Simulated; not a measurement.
## Zn_i (6-fold void) (0) in a 72-atom cell of ZnO (P6_3mc)

Aim: the structure, spin and electronic states of Zn_i (6-fold void) in ZnO (P6_3mc) with charge 0. The model is a cell of 72 host atoms with 1 Zn put in.

Main program and level: unnamed code; plane-wave PAW DFT, r2SCAN; relaxation and single points of a defect supercell.

### 1. Set-up

The cell holds 73 atoms: 37 Zn and 36 O. Cell: a = 9.705 Å, b = 9.705 Å, c = 10.424 Å, α = 90.0°, β = 90.0°, γ = 120.0°. It derives from ZnO (space group P6_3mc). Nearest the centre at fractional (0.667, 0.667, 0.095): Zn73 at 0.00 Å, O68 at 2.11 Å, O60 at 2.11 Å, Zn66 at 2.11 Å, O36 at 2.11 Å, Zn58 at 2.11 Å, Zn34 at 2.11 Å, Zn65 at 2.47 Å.

Screening for the image-charge correction: ε∞ = (5.30, 5.30, 5.34), ε0 = (10.07, 10.07, 10.93), from a response run on this crystal (DFPT, PBEsol) at that run's own cell.

The cell's shortest repeat is 9.7 Å.

The run is spin-polarised, with the moment locked to 2 μB.

### 2. Geometry, r2SCAN

Each atom starts 0.05 Å or so off its site in a random direction: a symmetric start keeps its symmetry, and would miss off-centre moves and Jahn–Teller distortions. Forces are taken at one point at (¼, ¼, ¼). The moment is locked at 2 μB to get this spin state; other moments, where tried, are runs of their own.

q0_M2.relax/input.yaml reads:

```yaml
crystal:
  lattice:
    - [9.70468648, 0.0, 0.0]
    - [-4.85234324, 8.40450503, 0.0]
    - [0.0, 0.0, 10.424417]
  atoms:
    - { symbol: Zn, position: [0.22222222, 0.11111111, 0.25020876] }
    - { symbol: Zn, position: [0.11111111, 0.22222222, 0.00020876] }
    - { symbol: O, position: [0.22222222, 0.11111111, 0.43994624] }
    - { symbol: O, position: [0.11111111, 0.22222222, 0.18994624] }
    - { symbol: Zn, position: [0.22222222, 0.11111111, 0.75020876] }
    - { symbol: Zn, position: [0.11111111, 0.22222222, 0.50020876] }
    - { symbol: O, position: [0.22222222, 0.11111111, 0.93994624] }
    - { symbol: O, position: [0.11111111, 0.22222222, 0.68994624] }
    - { symbol: Zn, position: [0.22222222, 0.44444444, 0.25020876] }
    - { symbol: Zn, position: [0.11111111, 0.55555556, 0.00020876] }
    - { symbol: O, position: [0.22222222, 0.44444444, 0.43994624] }
    - { symbol: O, position: [0.11111111, 0.55555556, 0.18994624] }
    - { symbol: Zn, position: [0.22222222, 0.44444444, 0.75020876] }
    - { symbol: Zn, position: [0.11111111, 0.55555556, 0.50020876] }
    - { symbol: O, position: [0.22222222, 0.44444444, 0.93994624] }
    - { symbol: O, position: [0.11111111, 0.55555556, 0.68994624] }
    - { symbol: Zn, position: [0.22222222, 0.77777778, 0.25020876] }
    - { symbol: Zn, position: [0.11111111, 0.88888889, 0.00020876] }
    - { symbol: O, position: [0.22222222, 0.77777778, 0.43994624] }
    - { symbol: O, position: [0.11111111, 0.88888889, 0.18994624] }
    - { symbol: Zn, position: [0.22222222, 0.77777778, 0.75020876] }
    - { symbol: Zn, position: [0.11111111, 0.88888889, 0.50020876] }
    - { symbol: O, position: [0.22222222, 0.77777778, 0.93994624] }
    - { symbol: O, position: [0.11111111, 0.88888889, 0.68994624] }
    - { symbol: Zn, position: [0.55555556, 0.11111111, 0.25020876] }
    - { symbol: Zn, position: [0.44444444, 0.22222222, 0.00020876] }
    - { symbol: O, position: [0.55555556, 0.11111111, 0.43994624] }
    - { symbol: O, position: [0.44444444, 0.22222222, 0.18994624] }
    - { symbol: Zn, position: [0.55555556, 0.11111111, 0.75020876] }
    - { symbol: Zn, position: [0.44444444, 0.22222222, 0.50020876] }
    - { symbol: O, position: [0.55555556, 0.11111111, 0.93994624] }
    - { symbol: O, position: [0.44444444, 0.22222222, 0.68994624] }
    - { symbol: Zn, position: [0.55555556, 0.44444444, 0.25020876] }
    - { symbol: Zn, position: [0.44444444, 0.55555556, 0.00020876] }
    - { symbol: O, position: [0.55555556, 0.44444444, 0.43994624] }
    - { symbol: O, position: [0.44444444, 0.55555556, 0.18994624] }
    - { symbol: Zn, position: [0.55555556, 0.44444444, 0.75020876] }
    - { symbol: Zn, position: [0.44444444, 0.55555556, 0.50020876] }
    - { symbol: O, position: [0.55555556, 0.44444444, 0.93994624] }
    - { symbol: O, position: [0.44444444, 0.55555556, 0.68994624] }
    - { symbol: Zn, position: [0.55555556, 0.77777778, 0.25020876] }
    - { symbol: Zn, position: [0.44444444, 0.88888889, 0.00020876] }
    - { symbol: O, position: [0.55555556, 0.77777778, 0.43994624] }
    - { symbol: O, position: [0.44444444, 0.88888889, 0.18994624] }
    - { symbol: Zn, position: [0.55555556, 0.77777778, 0.75020876] }
    - { symbol: Zn, position: [0.44444444, 0.88888889, 0.50020876] }
    - { symbol: O, position: [0.55555556, 0.77777778, 0.93994624] }
    - { symbol: O, position: [0.44444444, 0.88888889, 0.68994624] }
    - { symbol: Zn, position: [0.88888889, 0.11111111, 0.25020876] }
    - { symbol: Zn, position: [0.77777778, 0.22222222, 0.00020876] }
    - { symbol: O, position: [0.88888889, 0.11111111, 0.43994624] }
    - { symbol: O, position: [0.77777778, 0.22222222, 0.18994624] }
    - { symbol: Zn, position: [0.88888889, 0.11111111, 0.75020876] }
    - { symbol: Zn, position: [0.77777778, 0.22222222, 0.50020876] }
    - { symbol: O, position: [0.88888889, 0.11111111, 0.93994624] }
    - { symbol: O, position: [0.77777778, 0.22222222, 0.68994624] }
    - { symbol: Zn, position: [0.88888889, 0.44444444, 0.25020876] }
    - { symbol: Zn, position: [0.77777778, 0.55555556, 0.00020876] }
    - { symbol: O, position: [0.88888889, 0.44444444, 0.43994624] }
    - { symbol: O, position: [0.77777778, 0.55555556, 0.18994624] }
    - { symbol: Zn, position: [0.88888889, 0.44444444, 0.75020876] }
    - { symbol: Zn, position: [0.77777778, 0.55555556, 0.50020876] }
    - { symbol: O, position: [0.88888889, 0.44444444, 0.93994624] }
    - { symbol: O, position: [0.77777778, 0.55555556, 0.68994624] }
    - { symbol: Zn, position: [0.88888889, 0.77777778, 0.25020876] }
    - { symbol: Zn, position: [0.77777778, 0.88888889, 0.00020876] }
    - { symbol: O, position: [0.88888889, 0.77777778, 0.43994624] }
    - { symbol: O, position: [0.77777778, 0.88888889, 0.18994624] }
    - { symbol: Zn, position: [0.88888889, 0.77777778, 0.75020876] }
    - { symbol: Zn, position: [0.77777778, 0.88888889, 0.50020876] }
    - { symbol: O, position: [0.88888889, 0.77777778, 0.93994624] }
    - { symbol: O, position: [0.77777778, 0.88888889, 0.68994624] }
    - { symbol: Zn, position: [0.666667, 0.666667, 0.095078] }
  host:
    repeats: [3, 3, 2]
    atoms:
      - { symbol: Zn, position: [0.66666667, 0.33333333, 0.50041752] }
      - { symbol: Zn, position: [0.33333333, 0.66666667, 0.00041752] }
      - { symbol: O, position: [0.66666667, 0.33333333, 0.87989248] }
      - { symbol: O, position: [0.33333333, 0.66666667, 0.37989248] }
basis:
  ecutwfc: 500
  xc_grid: 2
hamiltonian:
  xc: r2scan
  pseudopotentials: { kind: paw, paw: { folder: soft_1 } }
kpoints:
  mp_grid: { grid: [1, 1, 1], shift: [0.25, 0.25, 0.25] }
magnetization:
  spin_polarized: true
  initial_magnetization: 2
  spin_locking: { lock_magnetization: hard }
scf:
  occupations: { method: fixed }
  max_iter: 60
output:
  forces: true
  charged_corrections:
    epsilon: [5.3, 5.3, 5.34]
    static_epsilon: [10.07, 10.07, 10.93]
    defect_position: [0.666667, 0.666667, 0.095078]
relax:
  f_tol: 0.02
  max_steps: 80
  random_displacement: { amplitude: 0.05, seed: 2139 }
checkpoint:
  write: "../q0_M2.relax.run"
  compress: false
  write_wavefunctions: true
  write_every: 100000
```

Command:

```
$ dft run input.yaml --threads 4 --pin off --max-ram 15073MiB --backend cpu --events-out ev --progress --plain --runs-dir out
```

Numbers of over 12 decimals in the logs are rounded to 6 here.

What it wrote:

```text
[... repeated set-up lines and file paths are left out, and long positions are rounded to six places ...]
Warning: This run holds its total moment fixed (magnetization.spin_locking.lock_magnetization: hard) and mixes its density by anderson or broyden (scf.mixing.algorithm, typed or taken by auto). [...]
Engine: dft, aarch64-unknown-linux-gnu
Pseudopotentials: kind: paw
Pseudopotential: Zn, paw, valence charge 12, recommended cutoff 500 eV (meta_gga), soft_1/Zn.paw
Pseudopotential: O, paw, valence charge 6, recommended cutoff 500 eV (meta_gga), soft_1/O.paw
Functional definition: r2SCAN
  parameter k0 = 0.174
  parameter k1 = 0.065
  parameter a1 = 4.9479
  exchange = r2scan_x(k0 = k0, k1 = k1, a1 = a1)
  correlation = r2scan_c
Crystal: 73 atoms, lattice volume = 850.248 Å³
Basis set: ecut = 500 eV, 21561 PW (Γ), exchange–correlation on 144×144×160 points (8 copies of the dense FFT grid, shifted against one another)
Bands: 404, of which v1, the nominal top of the filled ones, is band 330 counted from 1 (329 counted from 0)
Symmetry: 1 space group operations
k-points: 1
Non-local potential: Zn, projectors of the file, l = 0: 2, l = 1: 2, l = 2: 3, l = 3: 1
Non-local potential: O, projectors of the file, l = 0: 2, l = 1: 2, l = 2: 1
PAW form: soft (Blöchl's): semilocal exchange-correlation on the pseudo side does not see the compensation charge
PAW frozen core: Zn, regenerated for the run's functional (the file was generated under x = pbe(κ = 0.804, μ = 0.219515), c = pbe(β = 0.066725))
PAW frozen core: O, regenerated for the run's functional (the file was generated under x = pbe(κ = 0.804, μ = 0.219515), c = pbe(β = 0.066725))
PAW one-centre angular grid: Zn, 590 points (default); XC on 160 Gauss nodes
PAW one-centre angular grid: O, 302 points (default); XC on 160 Gauss nodes
Initial density: superposition of atomic densities (chi_scale 0.1, normalization cell, long waves kept (reshape's long-wave potential 0.38 eV rms))
Starting moments: Σ|m| = 2 μB on 73 of 73 sites
Initial wavefunctions: pseudopotential atomic-orbital guess
Functional: x = r2scan, c = r2scan; τ floored in thin density (d = 2e-4 eV/Å³)
SCF iter   1: F=—  HF=-143553.395889 eV  |F-HF|=—  |Δ(HF+E_count)|=         —  Δρ=6.40e-2 (↑5.94e-2 ↓6.40e-2)  dr2=6.91e1  dr2_τ=3.82e-1  dr2_m=1.25e-1  M=2.000 μB ∫|m|=2.001 μB  β_m=1.20  ethr=3.10e-3  ⟨swp⟩=5.0  Hψ=3018  notcnv=0  defer=142
preconditioner: auto → Resta (q_TF=auto, 2.616 Å⁻¹)  ε∞=5.8  [insulator: Δε(μ)=0.538 eV  Ē_g=14.987 eV  n_scr=242 (ndim 8)  ℏωp=32.7 eV  f_vac=0.000  ε∞_Penn≈5.8]
spin=Collinear: Resta preconditioning applied to the charge; magnetization (m = ρ↑ − ρ↓) channel mixes plain (no charge-response kernel on spin).
SCF iter   2: F=—  HF=-143538.536524 eV  |F-HF|=—  |Δ(HF+E_count)|=    1.49e1  Δρ=3.27e-2 (↑3.27e-2 ↓3.22e-2)  dr2=2.22e1  dr2_τ=8.63e-2  dr2_m=3.57e-3  M=2.000 μB ∫|m|=2.064 μB  β_m=1.20  ethr=3.10e-3  ⟨swp⟩=2.0  Hψ=1481  notcnv=0  defer=139  κ⁻¹=1.0e0(r=1)
SCF iter   3: F=—  HF=-143535.956752 eV  |F-HF|=—  |Δ(HF+E_count)|=    2.58e0  Δρ=8.86e-3 (↑8.61e-3 ↓8.86e-3)  dr2=2.72e0  dr2_τ=1.40e-2  dr2_m=6.87e-3  M=2.000 μB ∫|m|=2.094 μB  β_m=1.20  ethr=3.10e-3  ⟨swp⟩=2.5  Hψ=1261  notcnv=0  defer=143  κ⁻¹=1.9e-2(r=2)
SCF iter   4: F=—  HF=-143535.485977 eV  |F-HF|=—  |Δ(HF+E_count)|=   4.71e-1  Δρ=4.59e-3 (↑4.31e-3 ↓4.59e-3)  dr2=5.21e-1  dr2_τ=6.06e-3  dr2_m=7.63e-3  M=2.000 μB ∫|m|=2.084 μB  β_m=1.20  ethr=4.12e-4  ⟨swp⟩=2.0  Hψ=1367  notcnv=0  defer=144  κ⁻¹=1.1e-2(r=3)
SCF iter   5: F=—  HF=-143535.830055 eV  |F-HF|=—  |Δ(HF+E_count)|=   3.44e-1  Δρ=3.70e-3 (↑3.70e-3 ↓3.55e-3)  dr2=1.87e-1  dr2_τ=1.51e-3  dr2_m=2.99e-4  M=2.000 μB ∫|m|=2.089 μB  β_m=1.20  ethr=7.89e-5  ⟨swp⟩=3.0  Hψ=1301  notcnv=0  defer=144  κ⁻¹=9.7e-4(r=4)
SCF iter   6: F=—  HF=-143535.926602 eV  |F-HF|=—  |Δ(HF+E_count)|=   9.65e-2  Δρ=1.65e-3 (↑1.38e-3 ↓1.65e-3)  dr2=4.20e-2  dr2_τ=3.39e-4  dr2_m=6.81e-4  M=2.000 μB ∫|m|=2.091 μB  β_m=1.20  ethr=2.84e-5  ⟨swp⟩=2.5  Hψ=1370  notcnv=0  defer=144  κ⁻¹=6.1e-4(r=5)
SCF iter   7: F=—  HF=-143535.907031 eV  |F-HF|=—  |Δ(HF+E_count)|=   1.96e-2  Δρ=4.78e-4 (↑4.72e-4 ↓4.78e-4)  dr2=3.92e-3  dr2_τ=4.12e-5  dr2_m=7.67e-6  M=2.000 μB ∫|m|=2.090 μB  β_m=1.20  ethr=6.36e-6  ⟨swp⟩=2.5  Hψ=1263  notcnv=0  defer=144  κ⁻¹=3.8e-5(r=6)
SCF iter   8: F=—  HF=-143535.912782 eV  |F-HF|=—  |Δ(HF+E_count)|=   5.75e-3  Δρ=3.28e-4 (↑3.28e-4 ↓3.27e-4)  dr2=1.11e-3  dr2_τ=1.46e-5  dr2_m=3.91e-6  M=2.000 μB ∫|m|=2.089 μB  β_m=1.20  ethr=5.93e-7  ⟨swp⟩=2.0  Hψ=1360  notcnv=0  defer=144  κ⁻¹=1.1e-5(r=7)
SCF iter   9: F=—  HF=-143535.921328 eV  |F-HF|=—  |Δ(HF+E_count)|=   8.55e-3  Δρ=3.19e-4 (↑3.19e-4 ↓3.08e-4)  dr2=1.52e-3  dr2_τ=4.27e-6  dr2_m=1.53e-6  M=2.000 μB ∫|m|=2.089 μB  β_m=1.20  ethr=1.68e-7  ⟨swp⟩=2.5  Hψ=1334  notcnv=0  defer=144  κ⁻¹=1.9e-6(r=8)
SCF iter  10: F=—  HF=-143535.920977 eV  |F-HF|=—  |Δ(HF+E_count)|=   3.51e-4  Δρ=1.65e-4 (↑1.65e-4 ↓1.64e-4)  dr2=5.17e-4  dr2_τ=1.42e-6  dr2_m=4.48e-8  M=2.000 μB ∫|m|=2.089 μB  β_m=1.20  ethr=1.68e-7  ⟨swp⟩=2.0  Hψ=673  notcnv=0  defer=144  κ⁻¹=6.0e-7(r=8)
[...]
relax step   4: F+E_penalty+E_count = -143539.12203182 eV  Δ(F+E_penalty+E_count) = +1.530e-3 eV  max|allowed force component| = 1.982e-1 eV/Å  Δτ_max = 0.1075 Å  (10 SCF iters, dr2 threshold 1.29e-6 eV, rejected (line search))
relax step   5: F+E_penalty+E_count = -143539.14820942 eV  Δ(F+E_penalty+E_count) = -2.465e-2 eV  max|allowed force component| = 3.978e-2 eV/Å  Δτ_max = 0.0437 Å  (11 SCF iters, accepted)
relax step   6: F+E_penalty+E_count = -143539.14963813 eV  Δ(F+E_penalty+E_count) = -1.429e-3 eV  max|allowed force component| = 3.015e-2 eV/Å  Δτ_max = 0.0317 Å  (10 SCF iters, accepted)
relax step   7: F+E_penalty+E_count = -143539.14840622 eV  Δ(F+E_penalty+E_count) = +1.232e-3 eV  max|allowed force component| = 6.301e-2 eV/Å  Δτ_max = 0.0360 Å  (10 SCF iters, rejected (line search))
[...]
relax step   8: F+E_penalty+E_count = -143539.15052683 eV  Δ(F+E_penalty+E_count) = -8.887e-4 eV  max|allowed force component| = 8.156e-3 eV/Å  Δτ_max = 0.0136 Å  (9 SCF iters, accepted)
NSCF: frozen V_eff on 1 k-points
the band table was solved once a step of the walk had ended and its energy, with any forces and stress, was formed, with the checks that follow a solve (3092 applications of the Hamiltonian). They found nothing against the state; [...]
iter 1 solved again at ethr=5.27e-12 eV; its pass at ethr=3.10e-3 eV (dr2=3.48e-8 eV) is discarded
SCF iter   1: F=—  HF=-143539.150527 eV  |F-HF|=—  |Δ(HF+E_count)|=         —  Δρ=1.50e-6 (↑1.50e-6 ↓1.50e-6)  dr2=3.47e-8  dr2_τ=3.82e-10  dr2_m=9.19e-11  M=2.000 μB ∫|m|=2.098 μB  β_m=1.20  ethr=5.27e-12  ⟨swp⟩=3.0  Hψ=2931  notcnv=0
SCF iter   2: F=-143539.150527 eV  HF=-143539.150527 eV  |F-HF|=4.93e-8  |Δ(HF+E_count)|=   5.06e-8  Δρ=1.15e-6 (↑1.15e-6 ↓1.14e-6)  dr2=2.22e-8  dr2_τ=2.12e-10  dr2_m=4.43e-12  M=2.000 μB ∫|m|=2.098 μB  ethr=5.26e-12  ⟨swp⟩=3.0  Hψ=1776  notcnv=0
SCF 9 converged in 2 iterations: F = -143539.150527 eV  dr2 = 2.22e-8
NSCF: frozen V_eff on 1 k-points
the band table was solved once a step of the walk had ended and its energy, with any forces and stress, was formed, with the checks that follow a solve (2281 applications of the Hamiltonian). They found nothing against the state; [...]
SCF converged after 2 iterations
Stability not checked: this state was not tested for a lower state beside it, because the mixer in use, unlike msr1, does not test its closes by its own steps (another_mixer; see scf.mixing.algorithm and scf.lower_state_search)
Magnetization: 2.0000 μB (331.0000 up, 329.0000 down)
Absolute magnetization: 2.1380 μB (∫|ρ↑−ρ↓|, with the PAW one-centre terms)
Spin contamination: 0.0026 ħ² per cell (⟨S²⟩ above its minimum at these occupations)
Per-site moments (μB) at R_I (Å): [(0.00350536, 0.810922), (0.00291525, 0.807270), (0.013255, 0.808630), [... 70 left out ...]
Free energy (F): -143539.150527 eV
Harris-Foulkes:  -143539.150527 eV  (|F-HF|=4.93e-8)
Internal energy: -143539.150527 eV  (E = F + TS)
E sigma→0 (E₀):  -143539.150527 eV
Fermi energy:    9.810010 (↑ 10.067402, ↓ 6.989863) eV
--- Per-component energies (eV) ---
  E_band       = 1019.778316
  E_kinetic    = 11506.989419
  E_local      = -81540.751694  (includes V_loc(G=0)·N_el)
  E_nonlocal   = 32634.451452
  E_hartree    = 30767.488968
  E_xc         = -5122.451629
  E_vxc        = -5547.772424  (∫ρ·V_xc dr)
  E_paw        = -76917.425367  (= ΣΔE_a)
  E_vpaw       = -17894.049223  (= ΣTr[D̂ρ^β])
  E_aug_tail   = 0.011755  (compensation charges beyond the density's cutoff)
  E_vtau       = 325.923306  (kinetic-family band-sum trace: ∫τ·v_τ [+ j·A + Jᵃ·Aᵃ] dr)
  E_ewald      = -54859.556725
  E_core_change = -7.906705  (= ΣΔE_core)
  E_smearing   = -0.000000  (= −TS)
  E_closure    = 0.000000  (closes the sum)
  Σ components = -143539.150527   (vs F -143539.150527, Δ=0.00e0)
--- Forces (eV/Å), atoms counted from 1 ---
  atom   1  Zn     0.00148976    -0.00129834    -0.00112357
  atom   2  Zn    -0.00093384    -0.00028810    -0.00095392
  [... 30 atoms left out ...]
  atom  33  Zn    -0.00155196    -0.00348568    -0.00179396
  atom  34  Zn     0.00488896     0.00188975    -0.00156684
  [... 1 atom left out ...]
  atom  36  O      0.00290894     0.00078380     0.00128677
  [... 4 atoms left out ...]
  atom  41  Zn    -0.00429092    -0.00081877     0.00124361
  [... 16 atoms left out ...]
  atom  58  Zn    -0.00210001     0.00152566    -0.00008661
  [... 1 atom left out ...]
  atom  60  O      0.00377294    -0.00193036     0.00108407
  [... 4 atoms left out ...]
  atom  65  Zn     0.00399038     0.00051005     0.00285217
  atom  66  Zn     0.00026635    -0.00259491     0.00185074
  [... 1 atom left out ...]
  atom  68  O     -0.00023470     0.00762040    -0.00010207
  [... 4 atoms left out ...]
  atom  73  Zn    -0.00449022    -0.00642284    -0.00568172
  max |Σ_I F_I| component: 1.03e-3 eV/Å
--- Band table (eV) ---
  k-point 0 ↑: bands = ["-12.0080", "-11.8692", "-11.8243", "-11.7757", [... 396 left out ...] "17.9092", "17.9759", "18.0447", "18.0725"]
  k-point 0 ↓: bands = ["-11.9300", "-11.8096", "-11.7794", "-11.7196", [... 396 left out ...] "17.9710", "18.0320", "18.0931", "18.1325"]
--- Relaxed structure (8 steps of the walk, 6 accepted, 0 SCFs on fresh bases) ---
  F+E_penalty+E_count = -143539.15052683 eV   max|allowed force component| = 8.156e-3 eV/Å
  atoms:
    - { symbol: Zn, position: [0.221318, 0.111376, 0.249015] }
    - { symbol: Zn, position: [0.111965, 0.221383, -0.000920] }
    [... 30 atoms left out ...]
    - { symbol: Zn, position: [0.544823, 0.423808, 0.266303] }
    - { symbol: Zn, position: [0.432912, 0.549694, -0.020447] }
    [... 1 atom left out ...]
    - { symbol: O, position: [0.449549, 0.558957, 0.197325] }
    [... 4 atoms left out ...]
    - { symbol: Zn, position: [0.546058, 0.788336, 0.267074] }
    [... 16 atoms left out ...]
    - { symbol: Zn, position: [0.784339, 0.551025, -0.019035] }
    [... 1 atom left out ...]
    - { symbol: O, position: [0.775176, 0.557495, 0.195737] }
    [... 4 atoms left out ...]
    - { symbol: Zn, position: [0.908490, 0.788576, 0.265602] }
    - { symbol: Zn, position: [0.784163, 0.899514, -0.018688] }
    [... 1 atom left out ...]
    - { symbol: O, position: [0.773896, 0.883619, 0.195250] }
    [... 4 atoms left out ...]
    - { symbol: Zn, position: [0.665069, 0.665314, 0.116697] }
```

It took 9.7 min on 4 threads of Arm Neoverse V2, shared host; peak memory 5.1 GiB.

Step by step:

| step | energy less that of the first step (eV) | largest force component (eV/Å) |
| --- | --- | --- |
| 1 | 0.0000 | 3.3271 |
| 2 | -1.8961 | 1.7820 |
| 3 | -3.2031 | 0.1435 |
| 4 | -3.2016 | 0.1982 |
| 5 | -3.2277 | 0.0398 |
| 6 | -3.2292 | 0.0301 |
| 7 | -3.2279 | 0.0630 |
| 8 | -3.2301 | 0.0082 |

Relaxation steps 4, 7 were tried and not accepted.

The atoms that moved most (Å, from the sites as typed, ahead of the random displacement, the mean shift of all atoms taken out):

| atom | dx | dy | dz | length |
| --- | --- | --- | --- | --- |
| Zn41 | -0.145 | 0.088 | 0.179 | 0.247 |
| Zn33 | -0.006 | -0.174 | 0.171 | 0.244 |
| Zn34 | -0.085 | -0.050 | -0.212 | 0.234 |
| Zn65 | 0.136 | 0.090 | 0.164 | 0.231 |
| Zn73 | -0.011 | -0.012 | 0.229 | 0.229 |
| Zn58 | 0.084 | -0.039 | -0.197 | 0.218 |
| Zn66 | 0.008 | 0.088 | -0.194 | 0.213 |
| O43 | -0.016 | 0.008 | 0.112 | 0.113 |

The largest force component ends at 0.0082 eV/Å, within the tolerance of 0.02 eV/Å. The energy fell by 3.23 eV, counted from the randomly displaced start.

Neighbours of Zn73 at the end:

| atom | distance (Å) |
| --- | --- |
| O36 | 1.997 |
| O60 | 2.008 |
| O68 | 2.009 |
| Zn34 | 2.419 |
| Zn58 | 2.420 |
| Zn66 | 2.422 |
| Zn33 | 2.560 |
| Zn65 | 2.568 |
| Zn41 | 2.568 |

(Part 1 of 2 ends here.)

[Logs are printed without paths, hosts, clocks, repeated set-up lines and the standing remarks that a program may print on its own settings, such as how far it seeks lower states.]

[Hosts, paths, dates, database ids (printed as entryN), source tags and the programs' standing remarks are cut or masked in the printed files.]

[A defect's name tells the site on which it was built; relaxed atoms can leave that site.]

[For some hosts the program warned that the k-mesh of the response run may be too coarse for force constants and the static dielectric constant; such warnings are not shown here.]
